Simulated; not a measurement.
# Electronic dielectric constant and effective electron number of cubic LiCaF₃ from a coarse absorption table

A computed or measured absorption spectrum always ends somewhere, while the dielectric constant and the refractive index depend on all of it. Anyone judging a fluoride as a window or lens material from such a spectrum needs to know what the missing part is worth. The case here is LiCaF₃ as a cubic perovskite, a hypothetical compound, with its spectrum cut off at 24 eV. The first attempt at the dielectric constant below contains an error, which is found and corrected further on.

## From causality to two sum rules

The polarisation at a given time depends only on earlier fields. With a real response function f(t),

ε(ω) − 1 = ∫₀^∞ f(t) exp(iωt) dt

For ω in the upper half plane the exponential decays, so ε − 1 is analytic there. At large |ω| it falls off as 1/ω². Integrate [ε(ω′) − 1]/(ω′ − ω) along the real axis, passing above the pole at ω′ = ω on a small semicircle, and close the path by a large arc. The total is zero, the arc contributes nothing, and the small semicircle gives −iπ[ε(ω) − 1]. Hence

P∫₋∞^∞ [ε(ω′) − 1]/(ω′ − ω) dω′ = iπ[ε(ω) − 1]

The imaginary part of this equation is

ε₁(ω) − 1 = (1/π) P∫₋∞^∞ ε₂(ω′)/(ω′ − ω) dω′

Because f(t) is real, ε₂ is odd. Folding the negative frequencies onto the positive ones adds 1/(ω′ + ω) to 1/(ω′ − ω), so that

ε₁(ω) − 1 = (2/π) P∫₀^∞ ω′ε₂(ω′)/(ω′² − ω²) dω′

At ω = 0 the weight on ε₂ becomes 1/ω′.

At very high frequency the binding forces no longer matter. An electron then obeys m₀ẍ = −eF in a field F, so x = eF/(m₀ω²). With n electrons per volume the polarisation is −nex, and

ε₁ → 1 − ω_p²/ω², with ω_p² = ne²/(ε₀m₀)

In the same limit the dispersion relation gives ε₁ − 1 → −(2/πω²)∫ω′ε₂dω′. Equating the two yields the f-sum rule:

∫₀^∞ ω′ε₂(ω′) dω′ = (π/2) ω_p²

With E = ħω, the part of this integral below E_max defines an effective electron number:

(2/π) ∫₀^E_max Eε₂ dE = (ħω_p)² N_eff/N

The remainder lies above E_max. Its contribution to the static constant is

δε = (2/π) ∫_E_max^∞ (Eε₂)/E² dE ≤ (ħω_p)²(1 − N_eff/N)/E_max²

since 1/E² is nowhere larger than 1/E_max² in that range. This assumes that N counts every electron able to respond.

## Electron density and plasma energy

| quantity | symbol | value | unit | origin |
| --- | --- | --- | --- | --- |
| volume of the cell | V | 53.21 | Å³ | from the cell |
| valence electrons in the cell: 1 Ca × 2 + 3 F × 7 + 1 Li × 1 | N | 24 | – | counted from the periodic table |
| origin of the cell | cell | relaxed in a database (semilocal DFT) | – | structure |
| k-point mesh of the sum over transitions (the ground-state density came from a 6×6×6 mesh) | k | 7×7×7 | – | setting of the run |
| Gaussian broadening of the spectrum | σ | 0.1 | eV | setting of the run |
| width of the energy bins | ΔE | 1 | eV | chosen condition |
| upper end of the table | E_max | 24 | eV | chosen condition |
| k-point mesh of the run with local fields | k_LF | 6×6×6 | – | setting of the run |
| wavelength | λ | 532 | nm | chosen condition |

Constants: ħ^2/2m_0 = 3.81 eV Å²; e^2/4πε_0 = 14.4 eV Å; hc = 1239.8 eV nm.

Starting structures of one or more of the runs came from the Materials Project. In the ionic picture the 24 counted electrons fill the 2s and 2p shells of the three fluorine ions.

n = N/V = 24/53.21 Å³ = 0.4510 Å⁻³

(ħω_p)² = 8πn (e²/4πε₀)(ħ²/2m₀)

ħω_p = √(8π × 0.4510 Å⁻³ × 14.4 eV Å × 3.81 eV Å²) = 24.94 eV

## The table and a first dielectric constant

The computed ε₂ is averaged in bins of ΔE = 1 eV, and each integrand is taken at the bin's centre. Absorption below the first bin is taken as zero.

mean of ε₂ in each bin, with the two integrands at the bin's centre (computed: unnamed code, DFT, r2SCAN, plane-wave PAW, default files, scalar-relativistic, independent-particle optical response without local fields):

| E (eV) | mean ε₂ | ε₂/E (1/eV) | E·ε₂ (eV) |
| --- | --- | --- | --- |
| 7.5 | 0.0235 | 0.00313 | 0.176 |
| 8.5 | 1.87 | 0.220 | 15.9 |
| 9.5 | 2.80 | 0.295 | 26.6 |
| 10.5 | 2.15 | 0.205 | 22.6 |
| 11.5 | 1.52 | 0.132 | 17.5 |
| 12.5 | 0.536 | 0.0429 | 6.70 |
| 13.5 | 0.468 | 0.0347 | 6.32 |
| 14.5 | 0.559 | 0.0386 | 8.11 |
| 15.5 | 0.721 | 0.0465 | 11.2 |
| 16.5 | 0.440 | 0.0267 | 7.26 |
| 17.5 | 0.707 | 0.0404 | 12.4 |
| 18.5 | 1.21 | 0.0654 | 22.4 |
| 19.5 | 1.46 | 0.0749 | 28.5 |
| 20.5 | 1.58 | 0.0771 | 32.4 |
| 21.5 | 1.38 | 0.0642 | 29.7 |
| 22.5 | 1.48 | 0.0658 | 33.3 |
| 23.5 | 1.12 | 0.0477 | 26.3 |

Adding the last two columns gives

Σε₂/E = 1.479 eV⁻¹

ΣEε₂ = 307.2 eV

These sums use unrounded entries; adding the printed ones changes the last digit by one or two units.

With the weight 1/E, the static constant is

ε₁(0) = (2/π) Σ(ε₂/E) ΔE = (2/π) × 1.479 eV⁻¹ × 1 eV = 0.9416

## A constant below that of vacuum

This value cannot be right. Every term of the sum is positive, so absorption can only raise the static constant above that of empty space, yet the result is below one. A limiting case locates the fault: with ε₂ = 0 everywhere, the line above gives zero, where it should give one.

The dispersion relation holds for ε₁ − 1, and the 1 was lost when the integral was turned into a sum. It cannot come from the absorption integral: ε itself tends to 1 at high frequency, so its integral over the large arc does not vanish. That is why the 1 was subtracted before the contour was closed. The correct line is

ε_table = 1 + (2/π) × 1.479 eV⁻¹ × 1 eV = 1.942

## Electrons that have responded, and the tail

The f-sum was not touched by the slip:

N_eff = N (2/π) ΣEε₂ ΔE/(ħω_p)² = 24 × (2/π) × 307.2 × 1/24.94² = 7.55

Less than a third of the counted strength has appeared by 24 eV. The rest can add at most

δε_max = 24.94² × (1 − 7.55/24)/24² = 0.740

Half of this is taken as the estimate. That is a guess, equivalent to placing all the remaining strength at √2 E_max, roughly 34 eV:

ε∞ = 1.942 + 0.740/2 = 2.312

The mean transition energy of the table follows from the ratio of the two sums:

Ē = √(307.2 eV/1.479 eV⁻¹) = 14.4 eV

## Refractive index in green light

For λ = 532 nm the photon energy is

E₀ = hc/λ = 1239.8 eV nm/532 nm = 2.330 eV

Each entry of the fourth column is now divided by E² − E₀², with E the bin's centre, and the quotients are added. The sum is 1.544 eV⁻¹. The tail keeps its static value, which understates it by less than one per cent at this photon energy.

n(λ) = √(1 + (2/π) × 1.544 × 1 + 0.740/2) = 1.534

## Against the fuller calculations

| quantity | this estimate | held against | unit | estimate less reference |
| --- | --- | --- | --- | --- |
| dielectric constant, table plus half the bound, against the sum over all computed transitions (independent particles, no local fields) | 2.312 | 2.319 (a) | – | −0.0070 (−0.3 %) |
| dielectric constant, table plus half the bound, against the self-consistent response to a static field (local fields and exchange-correlation kernel included) | 2.312 | 2.295 (b) | – | +0.017 (+0.7 %) |
| dielectric constant from the table alone | 1.942 | 2.319 (a) | – | −0.377 (−16.3 %) |
| refractive index, against the root of the program's ε₁ at that photon energy | 1.534 | 1.537 (a) | – | −0.0030 (−0.2 %) |

(a) Full calculation: unnamed code, DFT, r2SCAN, plane-wave PAW, default files, scalar-relativistic, independent-particle optical response without local fields.

(b) Full calculation: unnamed code, DFT, r2SCAN, plane-wave PAW, default files, scalar-relativistic, static field response by perturbation theory with local fields.

The table alone falls short of the full sum over transitions by 0.377, which is the price of stopping at 24 eV. That reference includes a completion for bands above those summed explicitly, worth about one per cent of the constant. Half the bound happens to supply almost exactly this amount. The table comes from the same calculation as that reference, so the close agreement, like that of the refractive index, tests the binning and the tail, not the physics. The remaining 0.0070 is too small to interpret: the tail is a guess, and moving the whole area under ε₂ in the 8–9 eV bin to one of its edges would alone change ε by nearly 0.01.

The static-field calculation includes local fields and the exchange-correlation kernel, and it uses a different k mesh. The two references differ by about one per cent, to which all three may contribute, so the difference does not isolate the effect of local fields. The estimate lies between the two.

The ceiling of 0.740 is less firm than its derivation suggests. The outermost p shell of calcium is not in N, and it begins to absorb near the top of the table or not far above. Its six electrons, added to the 16 or so still outstanding, raise the ceiling by about a third, to roughly 1. Part of N_eff may already belong to them. Deeper shells absorb at much higher energies, where the weight 1/E² leaves them little influence.

None of these comparisons tests the transition energies themselves. Semilocal functionals usually place them a few eV too low in wide-gap fluorides, which by itself makes ε too large. At fixed strength each bin's share of ε − 1 varies as 1/E², so raising every transition by 1 eV lowers the table's part by roughly 15 per cent. Leaving the electron–hole attraction out of the spectrum has the opposite effect and makes ε too small; how far the two cancel in this crystal is not settled here.

## Range of validity

The dispersion relation and the f-sum rule hold at any temperature while the response is linear in the field. Heating shifts and broadens the absorption edge, so the table changes but the rules do not. In strong laser fields nonlinear response takes over.

The constant found here applies to frequencies well above the lattice vibrations and well below the absorption edge. Well below the lattice vibrations the ions follow the field too and raise the constant. Near the edge, 1 eV bins are too coarse and the principal value must be taken on a fine grid. Doping that creates free carriers adds a Drude term that diverges at zero frequency, so the static formula no longer applies. At X-ray wavelengths comparable with the cell, a single ε(ω) must give way to a response that also depends on wave vector.

Wall times in the study that this comes from, which may hold more runs than are used here (LiCaF3, 5 atoms, k-mesh 6×6×6), all on 2 threads of Arm Neoverse V1, shared host:

| run | level | cutoff | dense mesh | wall time |
| --- | --- | --- | --- | --- |
| dielectric response | PBE | 420 eV | – | 9 s |
| SCF and optical response | r2SCAN | 500 eV | 7×7×7 | 41 s |
| dielectric response | LDA | 420 eV | – | 8.4 s |
| dielectric response | r2SCAN | 500 eV | – | 21 s |
